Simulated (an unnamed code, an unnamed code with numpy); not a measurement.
# Carriers in La2O3, part 2 of 2

Aim: where do the bands of La2O3 have their extrema, how heavy are electrons and holes, and what Seebeck coefficient follows?

unnamed code; DFT PBEsol, scalar-relativistic, plane waves, PAW; PAW set soft_1.

So far, gap on the ground-state mesh (eV): step 2 (a first look on a coarse mesh) 1.46; step 3 (relaxation) 1.39; step 5 (band mesh and path) 1.39; step 6 (curvature at the band edges) 1.39.

## (7) Transport from the interpolated bands

Boltzmann transport with one relaxation time: doping only moves the chemical potential, and τ drops out of the Seebeck and Hall coefficients.

This step: DFT PBEsol, scalar-relativistic, plane waves, PAW; PAW set soft_1 (unnamed code with numpy post-processing).

Numbers from this step:

| Property | Result |
| --- | --- |
| hole density-of-states mass at 300 K | 0.704 m_e, all valleys |
| electron density-of-states mass at 300 K | 0.599 m_e, all valleys; rough where light |
| gap used | 1.391 eV |

Rigid bands, constant relaxation time; rows that the mesh does not resolve are left out; y agrees with x. Transport, by row, the first 40 of 48 rows:

| T (K) | doping (cm^-3, + holes) | mu - E_VBM (eV) | S x (uV/K) | S z (uV/K) | sigma/tau x (1/(Ω m s)) | sigma/tau z (1/(Ω m s)) | kappa_e/tau x (W/(m K s)) | kappa_e/tau z (W/(m K s)) | S² sigma/tau x (W/(m K² s)) | S² sigma/tau z (W/(m K² s)) | R_H, B along z (cm³/C) | Lorenz number (1e-8 V²/K²) | conductivity mass (m_e) | minority/majority carriers | mean S with tau ~ 1/DOS (uV/K) |
| --- | --- | --- | --- | --- | --- | --- | --- | --- | --- | --- | --- | --- | --- | --- | --- |
| 300 | -1.00e21 | 1.943 | -18.9 | -19.5 | 3.31e19 | 5.23e19 | 2.40e14 | 3.81e14 | 1.19e10 | 1.99e10 | -0.00624 | 2.42 | 0.714 | 3.40e-35 | -8.9 |
| 300 | -3.00e20 | 1.651 | -40.7 | -41.2 | 1.11e19 | 1.73e19 | 7.88e13 | 1.23e14 | 1.84e10 | 2.93e10 | -0.0208 | 2.37 | 0.642 | 9.20e-30 | -24.6 |
| 300 | -1.00e20 | 1.515 | -81.2 | -80.9 | 3.87e18 | 6.02e18 | 2.57e13 | 3.99e13 | 2.55e10 | 3.93e10 | -0.0625 | 2.21 | 0.615 | 5.20e-27 | -54.7 |
| 300 | -3.00e19 | 1.438 | -152.3 | -152.5 | 1.18e18 | 1.84e18 | 7.19e12 | 1.11e13 | 2.74e10 | 4.27e10 | -0.208 | 2.02 | 0.603 | 3.40e-25 | -114.9 |
| 300 | -1.00e19 | 1.395 | -234.7 | -235.1 | 3.98e17 | 6.17e17 | 2.29e12 | 3.55e12 | 2.19e10 | 3.41e10 | -0.624 | 1.92 | 0.598 | 5.40e-24 | -191.7 |
| 300 | -3.00e18 | 1.359 | -333.8 | -334.3 | 1.20e17 | 1.86e17 | 6.75e11 | 1.04e12 | 1.33e10 | 2.07e10 | -2.08 | 1.88 | 0.597 | 7.40e-23 | -288 |
| 300 | -1.00e18 | 1.329 | -427 | -427.7 | 4.00e16 | 6.19e16 | 2.23e11 | 3.45e11 | 7.29e9 | 1.13e10 | -6.25 | 1.86 | 0.596 | 7.10e-22 | -380.4 |
| 300 | -1.00e17 | 1.268 | -624.8 | -625.5 | 4.00e15 | 6.19e15 | 2.23e10 | 3.44e10 | 1.56e9 | 2.42e9 | -62.5 | 1.86 | 0.596 | 7.30e-20 | -577.8 |
| 300 | 1.00e17 | 0.1292 | 640.8 | 651.3 | 3.77e15 | 4.46e15 | 2.02e10 | 2.53e10 | 1.55e9 | 1.89e9 | 62.7 | 1.83 | 0.704 | 7.30e-20 | 598.8 |
| 300 | 1.00e18 | 0.0691 | 442.9 | 453.3 | 3.77e16 | 4.46e16 | 2.03e11 | 2.54e11 | 7.39e9 | 9.17e9 | 6.27 | 1.83 | 0.704 | 7.10e-22 | 401.2 |
| 300 | 3.00e18 | 0.0394 | 349.2 | 359.6 | 1.13e17 | 1.34e17 | 6.12e11 | 7.67e11 | 1.38e10 | 1.74e10 | 2.09 | 1.84 | 0.705 | 7.60e-23 | 308.3 |
| 300 | 1.00e19 | 0.004 | 249 | 259 | 3.74e17 | 4.50e17 | 2.07e12 | 2.61e12 | 2.32e10 | 3.02e10 | 0.627 | 1.88 | 0.705 | 5.80e-24 | 210.2 |
| 300 | 3.00e19 | -0.0363 | 163.9 | 173.1 | 1.11e18 | 1.37e18 | 6.44e12 | 8.22e12 | 2.97e10 | 4.11e10 | 0.209 | 1.96 | 0.708 | 4.00e-25 | 129.4 |
| 300 | 1.00e20 | -0.1053 | 88 | 94.2 | 3.51e18 | 4.65e18 | 2.25e13 | 2.99e13 | 2.72e10 | 4.13e10 | 0.0625 | 2.14 | 0.724 | 8.40e-27 | 60.5 |
| 300 | 3.00e20 | -0.2197 | 44.2 | 45.6 | 9.28e18 | 1.31e19 | 6.47e13 | 8.98e13 | 1.82e10 | 2.72e10 | 0.0209 | 2.31 | 0.801 | 3.40e-29 | 19.2 |
| 300 | 1.00e21 | -0.4269 | 27.2 | 18.7 | 2.25e19 | 2.95e19 | 1.71e14 | 2.18e14 | 1.66e10 | 1.03e10 | 0.00631 | 2.51 | 1.13 | 3.30e-33 | -24.8 |
| 600 | -1.00e21 | 1.938 | -37.5 | -39 | 3.28e19 | 5.21e19 | 4.64e14 | 7.42e14 | 4.62e10 | 7.91e10 | -0.00625 | 2.36 | 0.718 | 2.20e-18 | -18.2 |
| 600 | -3.00e20 | 1.642 | -79 | -79.8 | 1.10e19 | 1.71e19 | 1.46e14 | 2.28e14 | 6.87e10 | 1.09e11 | -0.0208 | 2.21 | 0.649 | 2.30e-15 | -50.4 |
| 600 | -1.00e20 | 1.498 | -142.4 | -142.5 | 3.81e18 | 5.92e18 | 4.62e13 | 7.22e13 | 7.72e10 | 1.20e11 | -0.0625 | 2.03 | 0.624 | 1.10e-13 | -104.4 |
| 600 | -3.00e19 | 1.401 | -231.7 | -231.8 | 1.16e18 | 1.80e18 | 1.33e13 | 2.07e13 | 6.23e10 | 9.69e10 | -0.208 | 1.91 | 0.615 | 2.40e-12 | -187.5 |
| 600 | -1.00e19 | 1.334 | -321.7 | -321.9 | 3.89e17 | 6.04e17 | 4.35e12 | 6.76e12 | 4.02e10 | 6.25e10 | -0.625 | 1.87 | 0.612 | 2.70e-11 | -275.1 |
| 600 | -3.00e18 | 1.268 | -423.8 | -424 | 1.17e17 | 1.81e17 | 1.30e12 | 2.01e12 | 2.10e10 | 3.26e10 | -2.08 | 1.85 | 0.611 | 3.20e-10 | -376.2 |
| 600 | -1.00e18 | 1.21 | -518 | -518.1 | 3.90e16 | 6.05e16 | 4.31e11 | 6.70e11 | 1.05e10 | 1.62e10 | -6.25 | 1.84 | 0.611 | 2.90e-9 | -470.1 |
| 600 | -1.00e17 | 1.091 | -716.2 | -716.4 | 3.90e15 | 6.05e15 | 4.31e10 | 6.69e10 | 2.00e9 | 3.11e9 | -62.5 | 1.84 | 0.611 | 3.00e-7 | -668.2 |
| 600 | 1.00e17 | 0.3132 | 729.8 | 738.8 | 3.50e15 | 4.50e15 | 3.70e10 | 4.79e10 | 1.87e9 | 2.46e9 | 63.1 | 1.77 | 0.734 | 3.00e-7 | 683.9 |
| 600 | 1.00e18 | 0.1938 | 531.6 | 540.5 | 3.50e16 | 4.50e16 | 3.70e11 | 4.79e11 | 9.90e9 | 1.31e10 | 6.31 | 1.77 | 0.735 | 2.90e-9 | 485.7 |
| 600 | 3.00e18 | 0.1362 | 437.3 | 446.1 | 1.05e17 | 1.35e17 | 1.11e12 | 1.44e12 | 2.01e10 | 2.69e10 | 2.1 | 1.77 | 0.735 | 3.20e-10 | 391.6 |
| 600 | 1.00e19 | 0.071 | 334.9 | 343.4 | 3.48e17 | 4.50e17 | 3.73e12 | 4.83e12 | 3.91e10 | 5.31e10 | 0.631 | 1.78 | 0.737 | 2.70e-11 | 289.6 |
| 600 | 3.00e19 | 0.006 | 244 | 251.8 | 1.03e18 | 1.35e18 | 1.13e13 | 1.47e13 | 6.15e10 | 8.56e10 | 0.21 | 1.82 | 0.742 | 2.60e-12 | 199.6 |
| 600 | 1.00e20 | -0.0832 | 152.8 | 158 | 3.30e18 | 4.45e18 | 3.86e13 | 5.05e13 | 7.70e10 | 1.11e11 | 0.0632 | 1.92 | 0.765 | 1.40e-13 | 109.5 |
| 600 | 3.00e20 | -0.2055 | 88.1 | 87.6 | 8.84e18 | 1.23e19 | 1.16e14 | 1.53e14 | 6.86e10 | 9.44e10 | 0.0212 | 2.14 | 0.846 | 4.30e-15 | 41.6 |
| 600 | 1.00e21 | -0.4027 | 57.6 | 48.7 | 2.17e19 | 2.82e19 | 3.29e14 | 4.40e14 | 7.20e10 | 6.71e10 | 0.00652 | 2.56 | 1.18 | 2.90e-17 | -23.1 |
| 900 | -1.00e21 | 1.93 | -55.2 | -58.1 | 3.24e19 | 5.17e19 | 6.54e14 | 1.07e15 | 9.88e10 | 1.75e11 | -0.00626 | 2.27 | 0.726 | 1.30e-12 | -27.9 |
| 900 | -3.00e20 | 1.627 | -112.1 | -113.3 | 1.08e19 | 1.69e19 | 2.02e14 | 3.20e14 | 1.36e11 | 2.17e11 | -0.0209 | 2.09 | 0.659 | 2.20e-10 | -75.5 |
| 900 | -1.00e20 | 1.468 | -186.5 | -187.2 | 3.73e18 | 5.81e18 | 6.49e13 | 1.02e14 | 1.30e11 | 2.04e11 | -0.0626 | 1.94 | 0.637 | 5.00e-9 | -143.2 |
| 900 | -3.00e19 | 1.346 | -281.9 | -282.4 | 1.14e18 | 1.76e18 | 1.90e13 | 2.98e13 | 9.02e10 | 1.41e11 | -0.209 | 1.87 | 0.629 | 8.10e-8 | -234.8 |
| 900 | -1.00e19 | 1.253 | -374 | -374.5 | 3.80e17 | 5.90e17 | 6.27e12 | 9.85e12 | 5.31e10 | 8.28e10 | -0.626 | 1.84 | 0.626 | 8.10e-7 | -325.6 |
| 900 | -3.00e18 | 1.157 | -476.8 | -477.3 | 1.14e17 | 1.77e17 | 1.88e12 | 2.95e12 | 2.59e10 | 4.04e10 | -2.09 | 1.84 | 0.625 | 9.30e-6 | -427.9 |
| 900 | -1.00e18 | 1.07 | -571.1 | -571.6 | 3.80e16 | 5.92e16 | 6.34e11 | 9.93e11 | 1.24e10 | 1.93e10 | -6.25 | 1.86 | 0.625 | 8.50e-5 | -522.1 |
| 900 | -1.00e17 | 0.8921 | -755.1 | -757.6 | 3.86e15 | 6.00e15 | 1.56e11 | 2.23e11 | 2.20e9 | 3.44e9 | -60.8 | 4.33 | 0.621 | 0.0084 | -710.3 |

Mean of the diagonal. Table of Seebeck coefficient by p-type doping:

| p-type doping (cm^-3) | 300 K (μV/K) | 600 K (μV/K) | 900 K (μV/K) |
| --- | --- | --- | --- |
| 1.0e17 | 644 | 733 | 768 |
| 1.0e18 | 446 | 534 | 591 |
| 3.0e18 | 353 | 440 | 496 |
| 1.0e19 | 252 | 338 | 394 |
| 3.0e19 | 167 | 247 | 301 |
| 1.0e20 | 90.1 | 154 | 205 |
| 3.0e20 | 44.7 | 87.9 | 132 |
| 1.0e21 | 24.3 | 54.7 | 87.7 |

The density of states has structure finer than the step of the table below, so its rows give means over 0.1 eV, whole bins alone (the curve runs from -1.5 to 2.88 eV). Peaks (eV: height): -1.38: 14.6, -0.96: 10.9.

Table of density of states by energy, zero at the valence-band maximum; means over each step:

| energy (eV) | density of states (states/eV/cell) |
| --- | --- |
| -1.4 | 12.2 |
| -1.3 | 8.97 |
| -1.2 | 7.87 |
| -1.1 | 7.28 |
| -1.0 | 8.19 |
| -0.9 | 8.84 |
| -0.8 | 6.54 |
| -0.7 | 3.86 |
| -0.6 | 2.06 |
| -0.5 | 1.12 |
| -0.4 | 0.472 |
| -0.3 | 0.326 |
| -0.2 | 0.227 |
| -0.1 | 0.143 |
| 0.0 | 0.0340 |
| 0.1 | 0 |
| 0.2 | 0 |
| 0.3 | 0 |
| 0.4 | 0 |
| 0.5 | 0 |
| 0.6 | 0 |
| 0.7 | 0 |
| 0.8 | 0 |
| 0.9 | 0 |
| 1.0 | 0 |
| 1.1 | 0 |
| 1.2 | 0 |
| 1.3 | 0 |
| 1.4 | 0.0341 |
| 1.5 | 0.120 |
| 1.6 | 0.175 |
| 1.7 | 0.223 |
| 1.8 | 0.268 |
| 1.9 | 0.317 |
| 2.0 | 0.363 |
| 2.1 | 0.411 |
| 2.2 | 0.470 |
| 2.3 | 0.529 |
| 2.4 | 0.607 |
| 2.5 | 0.764 |
| 2.6 | 0.805 |
| 2.7 | 0.767 |
| 2.8 | 0.716 |

Settings: bands on 12×12×16 points, 1161 star functions (5 a point), sums on 70×70×112; no shift of the gap.

The thermal density-of-states mass of electrons, 0.60 mₑ, agrees with 0.59 mₑ from the curvature and the valley count.

## (8) Summary of results

| Quantity | Value |
| --- | --- |
| gap | 1.391 eV, indirect |
| valence-band maximum | A |
| conduction-band minimum | Γ |
| electron masses (mₑ) | 0.444, 0.685, 0.685 |
| hole masses (mₑ) | 0.594, 0.699, 0.699 |
| Seebeck coefficient at 300 K, n-type 1e19 cm⁻³ (x, y, z) | -235, -235, -235 µV/K |
| Seebeck coefficient at 300 K, p-type 1e19 cm⁻³ (x, y, z) | 249, 249, 259 µV/K |

What this shows: La2O3 has an indirect gap of 1.39 eV at this level, from A to Γ, with conductivity masses of 0.58 mₑ (from the curvature) for electrons and 0.66 mₑ for holes. The conduction valley is anisotropic: its heaviest mass is 1.5 times its lightest. At 1e20 cm⁻³ and 300 K the power factor over τ is about equal for electrons and holes. Between 1e17 and 1e18 cm⁻³ the Seebeck coefficient of holes falls by 198 µV/K, the (k/e) ln 10 = 198 µV/K a decade of a non-degenerate gas. The Lorenz number goes from 1.83 there (1.86 for one parabolic band at constant τ) to 2.51 at 1e21 cm⁻³, near the degenerate limit of 2.44, in 1e-8 V²/K². Semilocal functionals usually give gaps that are too small, and light masses that are too light along with them. Spin–orbit coupling is left out, which can shift and split bands of the heavier elements. The PAW files were made for PBE, whichever functional acts on the valence electrons. The relaxation ended in space group P6/mmm.

Wall times in the study that this comes from, which may hold more runs than are used here (unnamed code, PBEsol, La2O3, 5 atoms, cutoff 600 eV), all on 4 threads of Arm Neoverse V2, shared host:

| run | k-mesh | dense mesh | runs | wall time |
| --- | --- | --- | --- | --- |
| SCF | 3×3×6 | – | 1 | 2.4 s |
| cell relaxation | 6×6×8 | – | 2 | 22 to 30 s each |
| SCF, dense-mesh levels and bands, from a saved state | 6×6×8 | 12×12×16 | 1 | 12 s |
| SCF and states at listed k-points, from a saved state | 6×6×8 | – | 1 | 9.3 s |

Each time is that of one step. Some steps read the files of earlier runs, which need not all be listed here.

[Hosts, paths, dates, database ids (printed as entryN), source tags and the programs' standing remarks are cut or masked in the printed files.]
